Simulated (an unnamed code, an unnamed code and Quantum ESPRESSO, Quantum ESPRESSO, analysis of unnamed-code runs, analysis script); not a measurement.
## Li_i (8-fold void) in Li2O (Fm-3m): one cell, two programs (unnamed code and Quantum ESPRESSO)

How far apart do two plane-wave programs put the levels and formation energies of Li_i (8-fold void) in Li2O (Fm-3m)? Both take a cell of 81 host atoms with 1 Li put in.

Calculated with the unnamed code and Quantum ESPRESSO; two programs on one cell.

## 1. Starting point

The cell holds 82 atoms: 55 Li and 27 O. Its edges and angles: a = 9.719 Å, b = 9.719 Å, c = 9.719 Å, α = 60.0°, β = 60.0°, γ = 60.0°. It derives from Li2O (space group Fm-3m). Nearest the centre at fractional (0.167, 0.833, 0.833): Li82 at 0.00 Å, Li16 at 1.98 Å, Li22 at 1.98 Å, Li26 at 1.98 Å, Li53 at 1.98 Å, Li25 at 1.98 Å, Li8 at 1.98 Å, Li20 at 1.98 Å.

As a file:

```xyz
82
Lattice="0.0000 6.8726 6.8726 6.8726 0.0000 6.8726 6.8726 6.8726 0.0000" Properties=species:S:1:pos:R:3 pbc="T T T"
Li    3.4363    3.4363    3.4363
Li    1.1454    1.1454    1.1454
O     0.0000    0.0000    0.0000
Li    5.7272    5.7272    3.4363
Li    3.4363    3.4363    1.1454
O     2.2909    2.2909    0.0000
Li    8.0180    8.0180    3.4363
Li    5.7272    5.7272    1.1454
O     4.5817    4.5817    0.0000
Li    5.7272    3.4363    5.7272
Li    3.4363    1.1454    3.4363
O     2.2909    0.0000    2.2909
Li    8.0180    5.7272    5.7272
Li    5.7272    3.4363    3.4363
O     4.5817    2.2909    2.2909
Li   10.3089    8.0180    5.7272
Li    8.0180    5.7272    3.4363
O     6.8726    4.5817    2.2909
Li    8.0180    3.4363    8.0180
Li    5.7272    1.1454    5.7272
O     4.5817    0.0000    4.5817
Li   10.3089    5.7272    8.0180
Li    8.0180    3.4363    5.7272
O     6.8726    2.2909    4.5817
Li   12.5997    8.0180    8.0180
Li   10.3089    5.7272    5.7272
O     9.1634    4.5817    4.5817
Li    3.4363    5.7272    5.7272
Li    1.1454    3.4363    3.4363
O     0.0000    2.2909    2.2909
Li    5.7272    8.0180    5.7272
Li    3.4363    5.7272    3.4363
O     2.2909    4.5817    2.2909
Li    8.0180   10.3089    5.7272
Li    5.7272    8.0180    3.4363
O     4.5817    6.8726    2.2909
Li    5.7272    5.7272    8.0180
Li    3.4363    3.4363    5.7272
O     2.2909    2.2909    4.5817
Li    8.0180    8.0180    8.0180
Li    5.7272    5.7272    5.7272
O     4.5817    4.5817    4.5817
Li   10.3089   10.3089    8.0180
Li    8.0180    8.0180    5.7272
O     6.8726    6.8726    4.5817
Li    8.0180    5.7272   10.3089
Li    5.7272    3.4363    8.0180
O     4.5817    2.2909    6.8726
Li   10.3089    8.0180   10.3089
Li    8.0180    5.7272    8.0180
O     6.8726    4.5817    6.8726
Li   12.5997   10.3089   10.3089
Li   10.3089    8.0180    8.0180
O     9.1634    6.8726    6.8726
Li    3.4363    8.0180    8.0180
Li    1.1454    5.7272    5.7272
O     0.0000    4.5817    4.5817
Li    5.7272   10.3089    8.0180
Li    3.4363    8.0180    5.7272
O     2.2909    6.8726    4.5817
Li    8.0180   12.5997    8.0180
Li    5.7272   10.3089    5.7272
O     4.5817    9.1634    4.5817
Li    5.7272    8.0180   10.3089
Li    3.4363    5.7272    8.0180
O     2.2909    4.5817    6.8726
Li    8.0180   10.3089   10.3089
Li    5.7272    8.0180    8.0180
O     4.5817    6.8726    6.8726
Li   10.3089   12.5997   10.3089
Li    8.0180   10.3089    8.0180
O     6.8726    9.1634    6.8726
Li    8.0180    8.0180   12.5997
Li    5.7272    5.7272   10.3089
O     4.5817    4.5817    9.1634
Li   10.3089   10.3089   12.5997
Li    8.0180    8.0180   10.3089
O     6.8726    6.8726    9.1634
Li   12.5997   12.5997   12.5997
Li   10.3089   10.3089   10.3089
O     9.1634    9.1634    9.1634
Li   11.4543    6.8726    6.8726
```

Known beforehand: the electronic dielectric constant, 2.94, and the static one, 7.43, from a response run on this crystal (DFPT, PBEsol, ph.x of Quantum ESPRESSO) at that run's own cell.

The cell's shortest repeat is 9.7 Å.

## 2. The unnamed code: the charge states

Each charge needs its own total energy at its own relaxed structure. The first state starts from small random displacements of the atoms near the defect, and the others from the structure of a charge already relaxed. A uniform background keeps charged cells neutral.

Method: plane-wave PAW DFT, PBEsol. One state in full; the table below says how the others differ.

Input file input.yaml:

```yaml
crystal:
  lattice:
    - [0.0, 6.8725859232, 6.8725859232]
    - [6.8725859232, 0.0, 6.8725859232]
    - [6.8725859232, 6.8725859232, 0.0]
  atoms:
    - { symbol: Li, position: [0.25, 0.25, 0.25] }
    - { symbol: Li, position: [0.0833333333, 0.0833333333, 0.0833333333] }
    - { symbol: O, position: [-0.0023595394, 0.0010680967, -0.0041180774] }
[... 4 atom lines left out ...]
    - { symbol: Li, position: [0.0790976244, 0.0888335559, 0.7479647907] }
[... 7 atom lines left out ...]
    - { symbol: Li, position: [0.2528101431, 0.5875186975, 0.9119346141] }
[... 3 atom lines left out ...]
    - { symbol: Li, position: [0.0804659833, 0.7493387056, 0.0807361733] }
[... 1 atom line left out ...]
    - { symbol: Li, position: [0.2488730959, 0.9155710585, 0.5795461368] }
[... 2 atom lines left out ...]
    - { symbol: Li, position: [0.2500082518, 0.9125002756, 0.9224149176] }
    - { symbol: Li, position: [0.0837307133, 0.7556049076, 0.7457059721] }
[... 21 atom lines left out ...]
    - { symbol: O, position: [0.3276129858, 0.666088622, 0.0030107349] }
[... 4 atom lines left out ...]
    - { symbol: Li, position: [0.4140525167, 0.7488531043, 0.7475384125] }
    - { symbol: O, position: [0.3290983752, 0.6722929346, 0.6670600697] }
[... 24 atom lines left out ...]
    - { symbol: Li, position: [0.9175348744, 0.914679848, 0.9123473018] }
[... 2 atom lines left out ...]
    - { symbol: Li, position: [0.1680359701, 0.8378794541, 0.8329139177] }
total_charge: -1
basis:
  ecutwfc: 420
  xc_grid: 2
hamiltonian:
  xc: pbesol
  pseudopotentials: { kind: paw, paw: { folder: soft_1 }, xc_functional: pbe }
kpoints:
  mp_grid: { grid: [1, 1, 1], shift: [0.25, 0.25, 0.25] }
scf:
  occupations: { method: fermi_dirac, width: 0.01 }
  max_iter: 200
output:
  forces: true
  eigenvalues: unsolved
  write_density: true
  write_potential: true
  volumetric_format: npy
relax:
  f_tol: 0.02
  max_steps: 70
```

Launch:

```console
> dft run input.yaml --threads 4 --pin off --max-ram 16015MiB --backend cpu --events-out ev --progress --plain --runs-dir out
```

Numbers of over 12 decimals in the logs are rounded to 6 here.

Output:

```text
[... repeated set-up lines and file paths are left out, and long positions are rounded to six places ...]
settings of this run that can trade accuracy for cost: output.eigenvalues: unsolved. Do not mix this run's numbers with those of runs without the same settings; the input reference describes each key
The last accepted step is kept in <dir> (removed where the run ends without a failure and the disk answers)
Engine: dft, x86_64-unknown-linux-gnu
Pseudopotentials: kind: paw
Pseudopotential: Li, paw, valence charge 3, recommended cutoff 420 eV (normal), soft_1/Li.paw
Pseudopotential: O, paw, valence charge 6, recommended cutoff 420 eV (normal), soft_1/O.paw
Functional definition: PBEsol
  exchange = pbesol_x
  correlation = pbesol_c
Crystal: 82 atoms, lattice volume = 649.218 Å³
Basis set: ecut = 420 eV, 12627 PW (Γ), exchange–correlation on 144×144×144 points (8 copies of the dense FFT grid, shifted against one another)
[...]
atoms:
    - { symbol: Li, position: [0.248883, 0.248718, 0.252300] }
    - { symbol: Li, position: [0.082918, 0.085907, 0.083108] }
    [... 5 atoms left out ...]
    - { symbol: Li, position: [0.079707, 0.102176, 0.740087] }
    [... 7 atoms left out ...]
    - { symbol: Li, position: [0.259085, 0.565148, 0.919832] }
    [... 3 atoms left out ...]
    - { symbol: Li, position: [0.073425, 0.746852, 0.101716] }
    [... 1 atom left out ...]
    - { symbol: Li, position: [0.253037, 0.926271, 0.564731] }
    [... 2 atoms left out ...]
    - { symbol: Li, position: [0.255698, 0.922935, 0.922535] }
    - { symbol: Li, position: [0.077259, 0.744340, 0.744074] }
    [... 26 atoms left out ...]
    - { symbol: Li, position: [0.435079, 0.740239, 0.746583] }
    - { symbol: O, position: [0.324906, 0.676817, 0.670701] }
    [... 24 atoms left out ...]
    - { symbol: Li, position: [0.898038, 0.920277, 0.925835] }
    [... 2 atoms left out ...]
    - { symbol: Li, position: [0.166819, 0.834071, 0.833349] }
settings of this run that can trade accuracy for cost: output.eigenvalues: unsolved. Do not mix this run's numbers with those of runs without the same settings; the input reference describes each key
[key lines of the parts left out:]
SCF converged after 7 iterations
Free energy (F): -26377.432499 eV
Fermi energy:    8.375613 eV
```

Elapsed: 39 s, on 4 threads of Intel Xeon Platinum 8488C (Sapphire Rapids), shared host; peak memory 1.3 GiB.

The runs, on 4 threads of Intel Xeon Platinum 8488C (Sapphire Rapids), shared host:

| charge | moment held (μB) | k-points | occupations | outcome | force calls | largest force component (eV/Å) | time |
| --- | --- | --- | --- | --- | --- | --- | --- |
| −1 | no spin | one point at (¼, ¼, ¼) | fixed | not converged | - | - | 22 s |
| −1 | no spin | one point at (¼, ¼, ¼) | 0.01 eV wide | converged | 10 | 0.014 | 39 s |
| +1 | no spin | one point at (¼, ¼, ¼) | fixed | converged | 4 | 0.012 | 14 s |
| 0 | 1 | one point at (¼, ¼, ¼) | fixed | converged | 3 | 0.018 | 26 s |

## 3. Quantum ESPRESSO: the charge states

Each charge needs its own total energy at its own relaxed structure. Quantum ESPRESSO starts from the structures that the unnamed code relaxed in the same cell. A uniform background keeps charged cells neutral.

Method: Quantum ESPRESSO plane-wave DFT, PBEsol, GBRV 1.5 PBEsol potentials. One state in full; the table below says how the others differ.

Input file pw.in:

```
&CONTROL
  calculation = 'relax'
  prefix = 'pwscf'
  outdir = './tmp'
  pseudo_dir = './pseudo'
  tprnfor = .true.
  disk_io = 'low'
  nstep = 70
  forc_conv_thr = 0.00078
  etot_conv_thr = 0.0001
/
&SYSTEM
  ibrav = 0
  nat = 82
  ntyp = 2
  ecutwfc = 40
  ecutrho = 324
  nbnd = 168
  occupations = 'smearing'
  smearing = 'fd'
  degauss = 0.00073499
  tot_charge = -1
  nosym = .true.
/
&ELECTRONS
  conv_thr = 8d-08
  electron_maxstep = 100
  mixing_beta = 0.5
/
&IONS
  ion_dynamics = 'bfgs'
/
ATOMIC_SPECIES
Li     6.9400 li_pbesol_v1.4.uspp.F.UPF
O     15.9990 o_pbesol_v1.2.uspp.F.UPF
CELL_PARAMETERS angstrom
   0.0000000000    6.8725859232    6.8725859232
   6.8725859232    0.0000000000    6.8725859232
   6.8725859232    6.8725859232    0.0000000000
ATOMIC_POSITIONS crystal
Li     0.2488825267    0.2487175989    0.2523002992
Li     0.0829176267    0.0859068994    0.0831080338
[... 5 atom lines left out ...]
Li     0.0797070073    0.1021756622    0.7400870490
[... 7 atom lines left out ...]
Li     0.2590852883    0.5651476928    0.9198321591
[... 3 atom lines left out ...]
Li     0.0734245695    0.7468524814    0.1017160805
O      0.0100613701    0.6712602650   -0.0085951538
Li     0.2530374780    0.9262713323    0.5647311020
[... 2 atom lines left out ...]
Li     0.2556980888    0.9229352778    0.9225353829
Li     0.0772588729    0.7443402406    0.7440741955
[... 9 atom lines left out ...]
O      0.3285394672   -0.0102699240    0.6750892663
[... 11 atom lines left out ...]
O      0.3229266636    0.6752775994   -0.0045028375
[... 4 atom lines left out ...]
Li     0.4350789207    0.7402389063    0.7465832472
[... 25 atom lines left out ...]
Li     0.8980378962    0.9202774092    0.9258349830
[... 2 atom lines left out ...]
Li     0.1668186223    0.8340706094    0.8333494855
K_POINTS crystal
1
0.25 0.25 0.25 1.0
```

Input file pp_potential.in:

```
&INPUTPP
  prefix = 'pwscf'
  outdir = './tmp'
  filplot = 'potential.dat'
  plot_num = 11
/
&PLOT
  nfile = 1
  filepp(1) = 'potential.dat'
  iflag = 3
  output_format = 6
  fileout = 'potential.cube'
/
```

Launch:

```console
> OMP_NUM_THREADS=1 mpirun -n 4 pw.x -in pw.in > pw.out
> OMP_NUM_THREADS=1 mpirun -n 4 pp.x -in pp_potential.in > pp_potential.out
```

Output:

```text
[shortened: banners, details of potentials and solvers, and blank lines are left out]
     one sub-group per band group will be used
     scalapack distributed-memory algorithm (size of sub-group:  2*  2 procs)
     bravais-lattice index     =            0
     lattice parameter (alat)  =      18.3668  a.u.
     unit-cell volume          =    4381.1400 (a.u.)^3
     number of atoms/cell      =           82
     number of atomic types    =            2
     number of electrons       =       328.00
     number of Kohn-Sham states=          168
     kinetic-energy cutoff     =      40.0000  Ry
     charge density cutoff     =     324.0000  Ry
     scf convergence threshold =      8.0E-08
     mixing beta               =       0.5000
     number of iterations used =            8  plain     mixing
     energy convergence thresh.=      1.0E-04
     force convergence thresh. =      7.8E-04
     Exchange-correlation= SLA  PW   PSX  PSC
                           (   1   4  10   8   0   0   0)
[...]
total energy              =   -1666.76148473 Ry
     estimated scf accuracy    <       0.00000025 Ry
     iteration # 14     ecut=    40.00 Ry     beta= 0.50
[...]
k = 0.1768 0.1768 0.1768 ( 18717 PWs)   bands (ev):
   -40.8846 -39.3910 -39.3631 -39.3603 -39.3576 -39.3475 -39.3440 -39.2908
[...]
the Fermi energy is     8.2977 ev
!    total energy              =   -1666.76148481 Ry
     estimated scf accuracy    <       0.00000004 Ry
[...]
convergence has been achieved in  14 iterations
     Forces acting on atoms (cartesian axes, Ry/au):
     atom    1 type  1   force =     0.00010155   -0.00002188   -0.00001804
[...]
Total force =     0.001919     Total SCF correction =     0.000207
[...]
bfgs converged in   1 scf cycles and   0 bfgs steps
[...]
End of BFGS Geometry Optimization
     Final energy             =   -1666.7614848093 Ry
[...]
ATOMIC_POSITIONS (crystal)
Li               0.2488825267        0.2487175989        0.2523002992
[...]
JOB DONE.
```

The runs, on 4 MPI ranks of Intel Xeon Platinum 8488C (Sapphire Rapids), shared host:

| charge | moment held (μB) | k-points | occupations | outcome | force calls | largest force component (eV/Å) |
| --- | --- | --- | --- | --- | --- | --- |
| −1 | no spin | one point at (¼, ¼, ¼) | 0.01 eV wide | converged | 1 | 0.020 |
| +1 | no spin | one point at (¼, ¼, ¼) | fixed | converged | 1 | 0.013 |
| 0 | 1 | one point at (¼, ¼, ¼) | fixed | converged | 1 | 0.018 |

## 4. Corrections

A charged cell interacts with its periodic copies and the background. The energy of a point charge, screened by the host's static dielectric constant, removes the leading part. The potential at far atoms (Gaussian weight of 0.7 Å), less the host's and less the model's, gives a shift, which enters times the charge. Each program has its own host run, band edges and elemental references.

unnamed code, by state, in eV:

| charge | moment (μB) | energy over the host, electrons at the valence top | point-charge term | shift at far sites | its spread | correction |
| --- | --- | --- | --- | --- | --- | --- |
| −1 | 0 | -193.810 | 0.323 | 0.209 | 0.059 | 0.115 |
| +1 | 0 | -204.821 | 0.323 | 0.013 | 0.043 | 0.336 |
| 0 | 1 | -199.323 | 0.000 | 0.112 | 0.042 | 0.000 |

Quantum ESPRESSO, by state, in eV:

| charge | moment (μB) | energy over the host, electrons at the valence top | point-charge term | shift at far sites | its spread | correction |
| --- | --- | --- | --- | --- | --- | --- |
| −1 | 0 | -186.293 | 0.323 | 0.210 | 0.051 | 0.113 |
| +1 | 0 | -197.334 | 0.323 | 0.016 | 0.040 | 0.339 |
| 0 | 1 | -191.820 | 0.000 | 0.114 | 0.036 | 0.000 |

## 5. Side by side

Gap and levels in eV, each from its own valence top; in brackets without the correction:

| program | gap | (+1/0) | (0/−1) |
| --- | --- | --- | --- |
| unnamed code | 4.876 | 5.162 (5.498) | 5.628 (5.513) |
| Quantum ESPRESSO | 4.891 | 5.175 (5.514) | 5.641 (5.528) |

Formation energies in eV, Fermi level at the valence top, the exchanged atoms taken from or given to their elements:

| charge | unnamed code | Quantum ESPRESSO | difference |
| --- | --- | --- | --- |
| +1 | -1.485 | -1.478 | 0.007 |
| 0 | 3.676 | 3.697 | 0.021 |
| −1 | 9.304 | 9.337 | 0.033 |

## 6. Outcome

```
difference in the gap                    : 0.015 eV
largest difference in a level            : 0.013 eV
largest difference in a formation energy : 0.033 eV
```

In words: The corrected levels differ by at most 0.013 eV, at (+1/0), the gaps by 0.015 eV and the formation energies by 0.033 eV. The unnamed code gives no stable level inside the gap between charges −1 and +1 (the lowest state changes at (+1/0) 5.16 and (0/−1) 5.63 eV), in a gap of 4.88 eV. Quantum ESPRESSO gives no stable level inside the gap between charges −1 and +1 (the lowest state changes at (+1/0) 5.17 and (0/−1) 5.64 eV), in a gap of 4.89 eV. On the first structures the forces under Quantum ESPRESSO met the threshold at once (largest component 0.020 eV/Å), so no atom was moved. The remarks that follow take the numbers of the unnamed code. Of the steps between neighbouring charges, (+1/0) (5.16 eV) and (0/−1) (5.63 eV) lie outside the gap. Where such a step puts a carrier into a host band, it costs more at these k-points than at the band edge (no band-filling term is applied), and its value means little; where the carrier stays bound, the too small gap or a large relaxation puts the step outside. At charge 0 the farther half of the atoms holds 50 % of the site moments, so the unpaired carrier is spread over the cell. At charge −1 and 0 the highest filled level, taken at these k-points, reaches the height of the host's conduction bottom or passes it, so a bound state there is at best a resonance with the band. Under Li-rich conditions the lowest formation energy of the charges run is negative for Fermi levels from 0.00 to 1.49 eV. Where the chemical potentials rest on the O2 molecule, as in the limit rich in that element, it is taken at 0 K, with no correction of the binding and no zero-point energy. Core time for the states listed: 6.7 min with the unnamed code, the first from displaced ideal sites and the others chained to it, on shared hosts. Agreement tests the programs, not the model: both share the functional (unnamed code's PAW files were made with PBE), the cell, the sampling and the correction. Limits: one k-point off the zone centre stands for the whole zone; the host was not tested for a distortion of lower energy; PBEsol makes the gap too small and tends to spread out bound carriers.

[Logs are printed without paths, hosts, clocks, repeated set-up lines and the standing remarks that a program may print on its own settings, such as how far it seeks lower states.]

[Hosts, paths, dates, database ids (printed as entryN), source tags and the programs' standing remarks are cut or masked in the printed files.]

[Where a table of states has a column of steps, it counts the stored structures, which are thinned; the runs took as many ionic steps or more.]

[For some hosts the program warned that the k-mesh of the response run may be too coarse for force constants and the static dielectric constant; such warnings are not shown here.]

[This study's Quantum ESPRESSO runs used version 7.5.]
